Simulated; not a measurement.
# MnPd: which magnetic order is lowest

A self-consistent run ends on one state, which hangs on the start. Several orders of MnPd are therefore started and their energies compared.

Main program and level: unnamed code; LDA; plane-wave spin-polarised DFT, collinear, default PAW files, self-consistent single point.

## (1) Starting point

The structure is tetragonal, space group P4/mmm (No. 123). Conventional cell: a = 2.877 Å, b = 2.877 Å, c = 3.585 Å, α = 90.00°, β = 90.00°, γ = 90.00°. Nearest to Mn lie 8 Pd at 2.71 Å and 4 Mn at 2.88 Å. Pd has 8 Mn at 2.71 Å and 4 Pd at 2.88 Å nearest. Farther neighbours are not listed.

Coordinates:

```cif
data_structure
_symmetry_space_group_name_H-M 'P4/mmm'
_symmetry_Int_Tables_number 123
_cell_length_a 2.8770
_cell_length_b 2.8770
_cell_length_c 3.5850
_cell_angle_alpha 90.000
_cell_angle_beta 90.000
_cell_angle_gamma 90.000
_cell_volume 29.67
loop_
_atom_site_label
_atom_site_type_symbol
_atom_site_symmetry_multiplicity
_atom_site_Wyckoff_symbol
_atom_site_fract_x
_atom_site_fract_y
_atom_site_fract_z
_atom_site_occupancy
Mn1 Mn 1 a 0.00000 0.00000 0.00000 1
Pd1 Pd 1 d 0.50000 0.50000 0.50000 1
```

## (2) Run 1 (ferro +)

The first start has every moment pointing the same way.

input.yaml

```yaml
crystal:
  lattice:
    - [2.877, 0.0, 0.0]
    - [0.0, 2.877, 0.0]
    - [0.0, 0.0, 3.585]
  atoms:
    - { symbol: Mn, position: [0.0, 0.0, 0.0], spin: 3.5 }
    - { symbol: Pd, position: [0.5, 0.5, 0.5] }
magnetization:
  spin_polarized: true
kpoints:
  mp_grid: { grid: [14, 14, 10] }
hamiltonian:
  xc: lda
scf:
  occupations: { method: fermi_dirac, width: 0.15 }
  lower_state_search: "off"
checkpoint:
  write: ground.run
  compress: false
  write_wavefunctions: false
  write_every: 100000
output:
  write_density: true
  write_potential: true
  elf: true
  volumetric_format: npy
```

On the command line:

```console
$ dft run input.yaml --threads 2 --pin off --max-ram 5120MiB --backend cpu --events-out ev --progress --plain --runs-dir out
```

Numbers of over 12 decimals in the logs are rounded to 6 here.

What it wrote:

```text
Engine: dft, aarch64-unknown-linux-gnu
Pseudopotentials: kind: paw
Pseudopotential: Mn, paw, valence charge 15, recommended cutoff 420 eV (normal), Mn.paw
Pseudopotential: Pd, paw, valence charge 18, recommended cutoff 420 eV (normal), Pd.paw
Functional definition: SPW92
  exchange = slater_x
  correlation = pw_c
Crystal: 2 atoms, lattice volume = 29.674 Å³
Basis set: ecut = 420 eV, 575 PW (Γ)
Bands: 23, of which v1, the nominal top of the filled ones, is band 17 counted from 1 (16 counted from 0)
Symmetry: 16 space group operations
Space group: P4/mmm (ITA 123), of the structure as read, at distance tolerance 3.1e-5 Å
Magnetic group: BNS 123.339 (UNI 999), of the structure as read, at distance tolerance 3.1e-5 Å
k-points: 216 of 1960
Non-local potential: Mn, projectors of the file, l = 0: 3, l = 1: 2, l = 2: 3, l = 3: 1
Non-local potential: Pd, projectors of the file, l = 0: 2, l = 1: 2, l = 2: 2, l = 3: 1
PAW form: soft (Blöchl's): semilocal exchange-correlation on the pseudo side does not see the compensation charge
PAW frozen core: Mn, regenerated for the run's functional, and the local potential with it (the file was generated under x = pbe(κ = 0.804, μ = 0.219515), c = pbe(β = 0.066725))
PAW frozen core: Pd, regenerated for the run's functional, and the local potential with it (the file was generated under x = pbe(κ = 0.804, μ = 0.219515), c = pbe(β = 0.066725))
PAW one-centre angular grid: Mn, 590 points (default); XC on 64 Gauss nodes
PAW one-centre angular grid: Pd, 590 points (default); XC on 64 Gauss nodes
Initial density: superposition of atomic densities (chi_scale 0.1, normalization cell)
Starting moments: Σ|m| = 3.5 μB on 1 of 2 sites
Initial wavefunctions: pseudopotential atomic-orbital guess
Functional: x = slater, c = lda
SCF iter   1: F=—  HF=-10693.719112 eV  |F-HF|=—  |Δ(HF+E_count)|=         —  Δρ=3.66e-1 (↑2.04e-1 ↓3.66e-1)  dr2=1.34e2  dr2_m=3.89e0  M=1.449 μB ∫|m|=1.541 μB  β_m=0.30  ethr=3.10e-3  ⟨swp⟩=4.6  Hψ=37212  notcnv=0
preconditioner: auto → none  [metal: Δε(μ)=0.012 eV  Ē_g=8.370 eV  σ=0.150 eV  W_gap=0.02  n_scr=6 (ndim 8)  ℏωp=28.1 eV  f_vac=0.000  D(μ)=3.19/eV (n_scr^D=40)  sad-step TF]
SCF iter   2: F=—  HF=-10689.088541 eV  |F-HF|=—  |Δ(HF+E_count)|=    4.63e0  Δρ=2.22e-1 (↑2.22e-1 ↓1.08e-1)  dr2=2.83e1  dr2_m=1.02e0  M=2.819 μB ∫|m|=2.844 μB  β_m=0.30  ethr=3.10e-3  ⟨swp⟩=4.0  Hψ=26671  notcnv=0  defer=23
SCF iter   3: F=—  HF=-10685.737735 eV  |F-HF|=—  |Δ(HF+E_count)|=    3.35e0  Δρ=5.93e-2 (↑4.15e-2 ↓5.93e-2)  dr2=1.78e0  dr2_m=2.77e-1  M=3.988 μB ∫|m|=4.003 μB  β_m=0.30  ethr=3.10e-3  ⟨swp⟩=3.6  Hψ=25306  notcnv=0  defer=17
SCF iter   4: F=—  HF=-10685.598419 eV  |F-HF|=—  |Δ(HF+E_count)|=   1.39e-1  Δρ=3.95e-2 (↑2.54e-2 ↓3.95e-2)  dr2=3.48e-1  dr2_m=2.06e-1  M=4.052 μB ∫|m|=4.073 μB  β_m=0.30  ethr=3.10e-3  ⟨swp⟩=2.0  Hψ=15393  notcnv=0  defer=28
SCF iter   5: F=—  HF=-10685.600823 eV  |F-HF|=—  |Δ(HF+E_count)|=   2.40e-3  Δρ=2.41e-2 (↑2.40e-2 ↓2.41e-2)  dr2=1.06e-2  dr2_m=1.52e-1  M=4.093 μB ∫|m|=4.118 μB  β_m=0.30  ethr=1.06e-3  ⟨swp⟩=2.8  Hψ=17630  notcnv=0  defer=28
Mixer restart at iter 5: flushing history
spin-set hold released at iteration 5 (the charge has settled, or the pull on large starting moments outlasts its swing): the magnetisation degrees of freedom join the quasi-Newton model from the next iteration; the mixer history was flushed
SCF iter   6: F=—  HF=-10685.617078 eV  |F-HF|=—  |Δ(HF+E_count)|=   1.63e-2  Δρ=2.12e-2 (↑1.79e-2 ↓2.12e-2)  dr2=2.14e-2  dr2_m=1.01e-1  M=4.141 μB ∫|m|=4.168 μB  β_m=0.65  ethr=3.21e-5  ⟨swp⟩=2.0  Hψ=15681  notcnv=0  defer=28
SCF iter   7: F=—  HF=-10685.701000 eV  |F-HF|=—  |Δ(HF+E_count)|=   8.39e-2  Δρ=2.31e-2 (↑2.31e-2 ↓2.05e-2)  dr2=6.13e-1  dr2_m=2.25e-2  M=4.149 μB ∫|m|=4.186 μB  β_m=0.17  ethr=3.21e-5  ⟨swp⟩=2.1  Hψ=20039  notcnv=0  defer=28  recentre
SCF iter   8: F=—  HF=-10685.629178 eV  |F-HF|=—  |Δ(HF+E_count)|=   7.18e-2  Δρ=1.37e-2 (↑1.24e-2 ↓1.37e-2)  dr2=1.71e-3  dr2_m=4.57e-2  M=4.174 μB ∫|m|=4.205 μB  β_m=0.36  ethr=3.21e-5  ⟨swp⟩=2.0  Hψ=22277  notcnv=0  defer=31
SCF iter   9: F=—  HF=-10685.640711 eV  |F-HF|=—  |Δ(HF+E_count)|=   1.15e-2  Δρ=1.14e-3 (↑9.04e-4 ↓1.14e-3)  dr2=1.50e-4  dr2_m=1.96e-4  M=4.250 μB ∫|m|=4.290 μB  β_m=0.50  ethr=5.18e-6  ⟨swp⟩=2.0  Hψ=17769  notcnv=0  defer=31
SCF iter  10: F=—  HF=-10685.640808 eV  |F-HF|=—  |Δ(HF+E_count)|=   9.75e-5  Δρ=5.38e-4 (↑5.38e-4 ↓3.42e-4)  dr2=3.89e-5  dr2_m=4.24e-5  M=4.246 μB ∫|m|=4.287 μB  β_m=0.75  ethr=4.54e-7  ⟨swp⟩=2.7  Hψ=16288  notcnv=0  defer=31
SCF iter  11: F=—  HF=-10685.640830 eV  |F-HF|=—  |Δ(HF+E_count)|=   2.14e-5  Δρ=1.24e-4 (↑1.24e-4 ↓9.97e-5)  dr2=3.03e-6  dr2_m=3.03e-6  M=4.248 μB ∫|m|=4.288 μB  β_m=0.73  ethr=1.18e-7  ⟨swp⟩=2.6  Hψ=15447  notcnv=0  defer=31
iter 12 did not close the SCF: its close was put off for a magnetic moment that had not settled (scf_convergence_deferred on its scf_iter line)
SCF iter  12: F=-10685.640830 eV  HF=-10685.640830 eV  |F-HF|=4.18e-8  |Δ(HF+E_count)|=   8.17e-8  Δρ=1.95e-5 (↑1.38e-5 ↓1.95e-5)  dr2=7.43e-8  dr2_m=6.46e-8  M=4.247 μB ∫|m|=4.288 μB  β_m=0.76  ethr=3.03e-10  ⟨swp⟩=2.9  Hψ=34544  notcnv=0
iter 13 met the thresholds in force, and the SCF goes on: an eigenvalue changes by 1.21 meV, over its tolerance of 0.50 meV (output.eigenvalues, Limitations)
SCF iter  13: F=-10685.640830 eV  HF=-10685.640830 eV  |F-HF|=6.85e-8  |Δ(HF+E_count)|=   8.37e-9  Δρ=1.28e-5 (↑2.77e-6 ↓1.28e-5)  dr2=7.76e-8  dr2_m=1.10e-8  M=4.247 μB ∫|m|=4.288 μB  β_m=0.86  ethr=2.25e-10  ⟨swp⟩=1.0  Hψ=26850  notcnv=0
SCF iter  14: F=-10685.640830 eV  HF=-10685.640830 eV  |F-HF|=3.60e-9  |Δ(HF+E_count)|=   6.51e-9  Δρ=2.00e-6 (↑2.00e-6 ↓1.66e-6)  dr2=3.93e-9  dr2_m=1.32e-10  M=4.247 μB ∫|m|=4.288 μB  ethr=2.25e-10  ⟨swp⟩=1.0  Hψ=21639  notcnv=0
SCF 1 converged in 14 iterations: F = -10685.640830 eV  dr2 = 3.93e-9
  greatest PAW one-centre occupation: 1.003 electrons in one spin orbital (limit 2), on the Mn atom at site 0 (counted from 0), in its partial waves of l = 1
SCF converged after 14 iterations
an eigenvalue changed by more than its tolerance at an iteration that met the thresholds in force, so the SCF went on 1 time: the last check found none over its tolerance
Magnetization: 4.2475 μB (18.6237 up, 14.3763 down)
Absolute magnetization: 4.2882 μB (∫|ρ↑−ρ↓|, with the PAW one-centre terms)
Spin contamination: 0.0767 ħ² per cell (⟨S²⟩ above its minimum at these occupations)
Per-site moments (μB) at R_I (Å): [(3.751704, 1.118447), (0.352888, 1.118447)]
Free energy (F): -10685.640830 eV
Harris-Foulkes:  -10685.640830 eV  (|F-HF|=3.60e-9)
Internal energy: -10685.541056 eV  (E = F + TS)
E sigma→0 (E₀):  -10685.590943 eV
Entropy (-TS):   -0.099774 eV (-49.887 meV/atom)
Fermi energy:    17.010009 eV
--- Per-component energies (eV) ---
  E_band       = -398.752445
  E_kinetic    = 814.244494
  E_local      = -3702.125125  (includes V_loc(G=0)·N_el)
  E_nonlocal   = 474.088386
  E_hartree    = 1502.441999
  E_xc         = -279.041902
  E_vxc        = -354.628524  (∫ρ·V_xc dr)
  E_paw        = -4868.325457  (= ΣΔE_a)
  E_vpaw       = -635.217680  (= ΣTr[D̂ρ^β])
  E_aug_tail   = 0.000185  (compensation charges beyond the density's cutoff)
  E_ewald      = -4627.888324
  E_core_change = 1.064687  (= ΣΔE_core)
  E_smearing   = -0.099774  (= −TS)
  E_closure    = -0.000000  (closes the sum)
  Σ components = -10685.640830   (vs F -10685.640830, Δ=0.00e0)
--- Band table (eV; the first three rows and the last of 432) ---
  k-point 0 ↑: bands = [... 13 lower, 14.6951, 14.8485, 15.6957, 16.3013, 16.5807, 16.5807, 20.7604, 27.2408, ... 2 higher]
  k-point 1 ↑: bands = [... 13 lower, 14.6254, 14.8802, 15.6562, 16.2639, 16.4697, 16.4697, 20.0846, 27.5035, ... 2 higher]
  k-point 2 ↑: bands = [... 13 lower, 14.4303, 14.9726, 15.5435, 16.1568, 16.1746, 16.1746, 18.6482, 28.2501, ... 2 higher]
  k-point 215 ↓: bands = [... 13 lower, 16.4486, 16.4486, 16.5267, 19.0203, 19.8098, 25.1885, 25.1885, 25.2317, ... 2 higher]
```

Wall time 15 s (2 threads of Arm Neoverse V1, shared host); peak memory 0.47 GiB.

The column dr2 measures how far the density is from self-consistency, as an energy; F and HF (Harris–Foulkes) agree once it is small.

Site moment by atom:

```
atom  site moment (μB)
 Mn1              3.75
 Pd2              0.35
```

The run ends ferromagnetic, with moments up to 3.75 μB.

Spin density in the ac plane at fractional y = 0.000, with atoms of Mn within 0.2 Å of it.

Ten even steps from '_' (0.0 e/Å³) to '@' (7.8 e/Å³):
```
##**--..________________..--**
----..____________________..--
....________________________..
______________________________
______________________________
______________________________
______________________________
______________________________
______________________________
______________________________
______________________________
______________________________
______________________________
______________________________
....________________________..
----..____________________..--
##**--..________________..--**
@@##==..________________..==##
```
Columns run along a (2.9 Å), rows up along c (3.6 Å). Atoms in or near the plane, at fractional coordinates: Mn at (0.00, 0.00).

Valence density in the ac plane at fractional y = 0.000, with atoms of Mn within 0.2 Å of it. It is the smooth field of the valence electrons, not physical close to the nuclei.

Ten steps, logarithmic in the rise over the least value, from '_' (0 e/Å³) to '@' (28 e/Å³):
```
@@@@##++--..________..--++##@@
%%##**==::..________..::==**##
++++==::..____________..::==++
--::::..________________..::::
....________________________..
______________________________
______________________________
______________________________
______________________________
______________________________
______________________________
______________________________
....________________________..
--::::..________________..::::
++++==::..____________..::==++
%%##**==::..________..::==**##
@@@@##++--..________..--++##@@
@@@@%%**--..________..--**%%@@
```
Columns run along a (2.9 Å), rows up along c (3.6 Å). Atoms in or near the plane, at fractional coordinates: Mn at (0.00, 0.00).

ELF in the ac plane at fractional y = 0.000, with atoms of Mn within 0.2 Å of it. It is the smooth field of the valence electrons, not physical close to the nuclei.

Ten even steps from '0' (0.13) to '9' (0.90):
```
997520011002579
876310011001367
543100122100134
110001122110001
000011222211000
000111111111100
001111111111110
011111111111111
111111111111111
011111111111111
001111111111110
000111111111100
000011222211000
110001122110001
543100122100134
876310011001367
997520011002579
998520000002589
```
Columns run along a (2.9 Å), rows up along c (3.6 Å). Atoms in or near the plane, at fractional coordinates: Mn at (0.00, 0.00).

## (3) Run 2 (antiferro q=(1/2,1/2,0) +−)

Wavevectors q are in fractions of the reciprocal vectors of the first cell as typed.

Opposed moments come next; the k mesh has the same density, so that energies compare.

The cell is doubled to 4 atoms to hold this order.

input.yaml, the sections that differ from step 2:

```yaml
crystal:
  lattice:
    - [5.754, 0.0, 0.0]
    - [2.877, 2.877, 0.0]
    - [0.0, 0.0, 3.585]
  atoms:
    - { symbol: Mn, position: [0.0, 0.0, 0.0], spin: 3.5 }
    - { symbol: Mn, position: [0.5, 0.0, 0.0], spin: -3.5 }
    - { symbol: Pd, position: [0.0, 0.5, 0.5] }
    - { symbol: Pd, position: [0.5, 0.5, 0.5] }
kpoints:
  mp_grid: { grid: [7, 14, 10] }
# magnetization, hamiltonian, scf, checkpoint: as in step 2
# output: removed
```

What it wrote:

```text
band count auto-derived: 45 (N_el = 66.0; filled up to band 33; 44 by the electrons, moments and atoms)
[...]
Crystal: 4 atoms, lattice volume = 59.347 Å³
Basis set: ecut = 420 eV, 1163 PW (Γ)
Bands: 45, of which v1, the nominal top of the filled ones, is band 33 counted from 1 (32 counted from 0)
Symmetry: 16 space group operations
[...]
k-points: 120 of 980
[...]
Starting moments: Σ|m| = 7 μB on 2 of 4 sites
Starting magnetic order: antiferromagnet; a translation exchanges its spin sublattices: spin-degenerate at every k-point
[...]
SCF iter   1: F=—  HF=-21387.260927 eV  |F-HF|=—  |Δ(HF+E_count)|=         —  Δρ=3.02e-1 (↑3.02e-1 ↓3.02e-1)  dr2=2.74e2  dr2_m=8.65e0  M=0.000 μB ∫|m|=2.940 μB  β_m=0.30  ethr=3.10e-3  ⟨swp⟩=5.3  Hψ=17636  notcnv=0  defer=99
[...]
spin=Collinear: Kerker preconditioning applied to the charge; magnetization (m = ρ↑ − ρ↓) channel mixes plain (no charge-response kernel on spin).
SCF iter   2: F=—  HF=-21379.548045 eV  |F-HF|=—  |Δ(HF+E_count)|=    7.71e0  Δρ=1.74e-1 (↑1.74e-1 ↓1.74e-1)  dr2=5.77e1  dr2_m=1.53e0  M=0.000 μB ∫|m|=5.982 μB  β_m=0.30  ethr=3.10e-3  ⟨swp⟩=4.0  Hψ=14234  notcnv=0  defer=145
[...]
SCF iter  12: F=-21371.807989 eV  HF=-21371.807989 eV  |F-HF|=4.73e-9  |Δ(HF+E_count)|=   1.40e-9  Δρ=1.91e-6 (↑1.91e-6 ↓1.91e-6)  dr2=5.62e-9  dr2_m=8.47e-10  M=0.000 μB ∫|m|=7.893 μB  ethr=1.01e-10  ⟨swp⟩=1.0  Hψ=11127  notcnv=0
SCF 1 converged in 12 iterations: F = -21371.807989 eV  dr2 = 5.62e-9
[...]
SCF converged after 12 iterations
[...]
Magnetization: 0.0000 μB (33.0000 up, 33.0000 down)
Absolute magnetization: 7.8988 μB (∫|ρ↑−ρ↓|, with the PAW one-centre terms)
[...]
Per-site moments (μB) at R_I (Å): [(3.703871, 1.118447), (-3.703871, 1.118447), (-5.0338066256762835e-17, 1.118447), (-1.3658880340485096e-16, 1.118447)]
Free energy (F): -21371.807989 eV
[...]
Internal energy: -21371.706207 eV  (E = F + TS)
E sigma→0 (E₀):  -21371.757098 eV
Entropy (-TS):   -0.101782 eV (-25.445 meV/atom)
Fermi energy:    17.269076 eV
[...]
```

Run time: 14 s. Hardware: 2 threads; peak memory 0.61 GiB.

Site moment by atom:

```
atom  site moment (μB)
 Mn1              3.70
 Mn2             -3.70
 Pd3              0.00
 Pd4              0.00
```

The run ends antiferromagnetic, with moments up to 3.70 μB, 132 meV an atom below the first run in free energy.

## (4) Run 3 (antiferro q=(0,1/2,1/2) +−)

The density is converged from the given moments; the state reached depends on that start.

This order needs a doubled cell of 4 atoms.

This run holds the same structure in another cell (a 5.754 → 2.877 Å, b 4.069 → 5.754 Å, c 3.585 → 4.597 Å, α 90.0 → 51.3°, γ 45.0 → 90.0°).

input.yaml, the sections that differ from step 3:

```yaml
crystal:
  lattice:
    - [2.877, 0.0, 0.0]
    - [0.0, 5.754, 0.0]
    - [0.0, 2.877, 3.585]
  atoms:
    - { symbol: Mn, position: [0.0, 0.0, 0.0], spin: 3.5 }
    - { symbol: Mn, position: [0.0, 0.5, 0.0], spin: -3.5 }
    - { symbol: Pd, position: [0.5, 0.0, 0.5] }
    - { symbol: Pd, position: [0.5, 0.5, 0.5] }
kpoints:
  mp_grid: { grid: [13, 10, 10] }
# magnetization, hamiltonian, scf, checkpoint: as in step 3
```

What it wrote:

```text
[...]
Crystal: 4 atoms, lattice volume = 59.347 Å³
Basis set: ecut = 420 eV, 1155 PW (Γ)
Bands: 45, of which v1, the nominal top of the filled ones, is band 33 counted from 1 (32 counted from 0)
Symmetry: 8 space group operations
[...]
k-points: 217 of 1300
[...]
Starting moments: Σ|m| = 7 μB on 2 of 4 sites
[...]
Absolute magnetization: 7.9112 μB (∫|ρ↑−ρ↓|, with the PAW one-centre terms)
[...]
Per-site moments (μB) at R_I (Å): [(3.692741, 1.118447), (-3.692741, 1.118447), (2.0377832771809414e-16, 1.118447), (-7.130885383411918e-17, 1.118447)]
Free energy (F): -21371.354294 eV
[...]
Internal energy: -21371.123766 eV  (E = F + TS)
E sigma→0 (E₀):  -21371.239030 eV
Entropy (-TS):   -0.230529 eV (-57.632 meV/atom)
Fermi energy:    17.117634 eV
[...]
[key lines of the parts left out:]
SCF converged after 12 iterations
Magnetization: 0.0000 μB (33.0000 up, 33.0000 down)
```

It took 21 s on 2 threads; peak memory 0.82 GiB.

Site moment by atom:

```
atom  site moment (μB)
 Mn1              3.69
 Mn2             -3.69
 Pd3              0.00
 Pd4              0.00
```

The run ends antiferromagnetic, with moments up to 3.69 μB, 18.2 meV an atom below the first run in free energy.

## (5) Start 4: antiferro q=(0,0,1/2) +−

A self-consistent run from these starting moments shows which magnetic state they lead to.

The cell is doubled to 4 atoms to hold this order.

This run holds the same structure in another cell (b 5.754 → 2.877 Å, c 4.597 → 7.170 Å, α 51.3 → 90.0°).

input.yaml, the sections that differ from step 4:

```yaml
crystal:
  lattice:
    - [2.877, 0.0, 0.0]
    - [0.0, 2.877, 0.0]
    - [0.0, 0.0, 7.17]
  atoms:
    - { symbol: Mn, position: [0.0, 0.0, 0.0], spin: 3.5 }
    - { symbol: Mn, position: [0.0, 0.0, 0.5], spin: -3.5 }
    - { symbol: Pd, position: [0.5, 0.5, 0.25] }
    - { symbol: Pd, position: [0.5, 0.5, 0.75] }
kpoints:
  mp_grid: { grid: [14, 14, 5] }
# magnetization, hamiltonian, scf, checkpoint: as in step 4
```

What it wrote:

```text
[...]
Crystal: 4 atoms, lattice volume = 59.347 Å³
Basis set: ecut = 420 eV, 1155 PW (Γ)
Bands: 45, of which v1, the nominal top of the filled ones, is band 33 counted from 1 (32 counted from 0)
Symmetry: 16 space group operations
[...]
k-points: 108 of 980
[...]
Starting moments: Σ|m| = 7 μB on 2 of 4 sites
[...]
Absolute magnetization: 7.9790 μB (∫|ρ↑−ρ↓|, with the PAW one-centre terms)
[...]
Per-site moments (μB) at R_I (Å): [(3.723388, 1.118447), (-3.723388, 1.118447), (-5.874778641356763e-17, 1.118447), (7.61032167249009e-17, 1.118447)]
Free energy (F): -21371.277104 eV
[...]
Internal energy: -21371.042793 eV  (E = F + TS)
E sigma→0 (E₀):  -21371.159948 eV
Entropy (-TS):   -0.234312 eV (-58.578 meV/atom)
Fermi energy:    17.041034 eV
[...]
[key lines of the parts left out:]
SCF converged after 12 iterations
Magnetization: 0.0000 μB (33.0000 up, 33.0000 down)
```

Elapsed: 10 s, on 2 threads; peak memory 0.57 GiB; 19 s of CPU time.

The run ends antiferromagnetic, with moments up to 3.72 μB, 1.14 meV an atom above the first run in free energy.

(Part 1 of 2 ends here.)

[Logs and program files are shortened in this print: banners, set-up blocks, solver, clock and traceback lines can be left out without a mark of their own.]

[Logs are printed without paths, hosts, clocks, repeated set-up lines and the standing remarks that a program may print on its own settings, such as how far it seeks lower states.]

[Hosts, paths, dates, database ids (printed as entryN), source tags and the programs' standing remarks are cut or masked in the printed files.]

[Where a cell is said to come from a database of computed structures, the database is the Materials Project.]
